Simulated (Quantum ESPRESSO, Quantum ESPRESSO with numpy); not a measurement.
# SnS2 (Berndtite-2T): Seebeck coefficient, 600 K against p-type doping, fitted and tested on a withheld row

The database entry behind the starting cell differs from later determinations by our own check (c about 0.5 % short), so it need not match the best structure at ambient conditions.

System: SnS2 (Berndtite-2T), 1 Sn and 2 S in the cell, space group P-3m1. Cell as run: a = 3.639, b = 3.639, c = 5.868 Å, angles 90.0, 90.0, 120.0°, 3 atoms. From the study “SnS2 (Berndtite-2T): band edges, effective masses and transport”.

Method: DFT PBEsol, scalar-relativistic, plane waves, PseudoDojo norm-conserving pseudopotentials (Quantum ESPRESSO 7.5). Settings shared by all rows: cutoff 72 Ry. Semilocal functionals usually give gaps that are too small, and light masses that are too light along with them. Spin–orbit coupling is left out, which can shift and split bands of the heavier elements.

Mean of the diagonal.

Results; the value marked ? is withheld:

```csv
p-type doping (cm⁻³),"Seebeck coefficient, 600 K (μV/K)"
1.000e17,972.3
1.000e18,775.8
3.000e18,681.2
1.000e19,?
3.000e19,483.3
1.000e20,380.9
3.000e20,289.9
1.000e21,198.9
```

Choose a law, fit it, and give the withheld Seebeck coefficient, 600 K (p-type doping = 1.000e19 cm⁻³).

**Law.** For a non-degenerate semiconductor the Seebeck coefficient moves by (k/e) ln 10 = 198 μV/K for each decade of carriers, a straight line in log10 n. Only rows with |S| over 200 μV/K (a picked bound, near the onset of degeneracy) and past any maximum of |S| are used. In symbols, S = c0 + c1 log10 n, with Seebeck coefficient, 600 K in μV/K.

**Fit.** Least squares on 6 rows: the means are 18.9052 for log10 n and 597.233 for the value; the sums about the means are Sxx = 8.62863 and Sxy = -1697.23. So c1 = Sxy/Sxx = -196.697 and c0 = 597.233 − c1 × 18.9052 = 4315.82.

```csv
p-type doping (cm⁻³),log10 n,computed,fit,computed − fit
1.000e17,17,972.3,971.97,0.33
1.000e18,18,775.8,775.27,0.53
3.000e18,18.477,681.2,681.45,-0.25
3.000e19,19.477,483.3,484.75,-1.45
1.000e20,20,380.9,381.88,-0.98
3.000e20,20.477,289.9,288.06,1.84
```

The slope is -197 μV/K a decade, 99 % of the non-degenerate 198.

**Prediction.** At p-type doping = 1.000e19 cm⁻³, log10 n = 19, so the law predicts 578.58 μV/K. The computed value is 577.6 μV/K, 0.98 below the prediction (0.2 % of it). The row lies between fitted rows, so this is an interpolation. The miss is about equal to the rms residual of the fit, 1.07.

Wall times in the study that this comes from, which may hold more runs than are used here (Quantum ESPRESSO's pw.x, PBEsol, SnS2, 3 atoms, cutoff 72 Ry), all on 8 MPI ranks of Arm Neoverse V2, shared host:

| run | k-mesh | dense mesh | runs | wall time |
| --- | --- | --- | --- | --- |
| SCF | 6×6×4 | – | 1 | 3.9 s |
| SCF | 9×9×6 | – | 1 | 12 s |
| states at fixed density | 18×18×10 | 18×18×10 | 1 | 41 s |
| bands at fixed density | – | – | 3 | 8.1 to 43 s each |

Each time is that of one step. Some steps read the files of earlier runs, which need not all be listed here.

[Launcher and loader lines and one remark on files are left out of these logs.]

[Logs are printed without paths, hosts, clocks, repeated set-up lines and the standing remarks that a program may print on its own settings, such as how far it seeks lower states.]

[Hosts, paths, dates, database ids (printed as entryN), source tags and the programs' standing remarks are cut or masked in the printed files.]
